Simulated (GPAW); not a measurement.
Computed results, one entry a study.

**How K2S absorbs and reflects light**

The structure is cubic, space group Fm-3m (No. 225). Conventional cell: a = 7.391 Å, b = 7.391 Å, c = 7.391 Å, α = 90.00°, β = 90.00°, γ = 90.00°. Nearest to K lie 4 S at 3.20 Å. Nearest to S lie 8 K at 3.20 Å. Farther neighbours and most contacts between anions are not listed.

```
K S
1.0
     0.00000    3.69550    3.69550
     3.69550    0.00000    3.69550
     3.69550    3.69550    0.00000
K S
2 1
Direct
  0.75000 0.75000 0.75000
  0.25000 0.25000 0.25000
  0.00000 0.00000 0.00000
```

* method: DFT, LDA, plane-wave PAW (GPAW data sets), scalar-relativistic, RPA, optical limit (and 2 further levels or steps)
* program: GPAW 26.7.0
* settings of one run: response mesh 16×16×16, line width 0.15 eV, local field cutoff 50 eV, cutoff 500 eV, RPA kernel
* cost: 3 runs, 13 min in all on 1 thread of Arm Neoverse V1, shared host (the runs of this entry)
* notes: Excitons and phonon-assisted transitions are missing; LDA gaps are as a rule too small, which pulls the onset down and ε∞ up. Distinct maxima of Im ε, read by a parabola through the highest points, lie at 4.16 eV (2.5), 5.33 eV (3.0), 5.93 eV (2.6) and 8.86 eV (2.6).
* electronic dielectric constant ε∞, mean over x, y and z (by symmetry where fewer were run) (RPA): 3.01
* main peak of Im epsilon, first axis: 5.33 eV
* centre of weight of the strongest loss peak in the window, first axis: 10.0 eV

At this level (LDA, RPA) K2S has ε∞ = 3.01 and n = 1.75 at 1550 nm, and Im ε peaks at 5.3 eV. On the mesh the gap is 2.12 eV and the least direct gap 2.33 eV, so on this mesh the band edges lie at different points.

[Machine, clock and banner lines and Python warnings are left out of the logs.]

[Logs are printed without paths, hosts, clocks, repeated set-up lines and the standing remarks that a program may print on its own settings, such as how far it seeks lower states.]

[Hosts, paths, dates, database ids (printed as entryN), source tags and the programs' standing remarks are cut or masked in the printed files.]
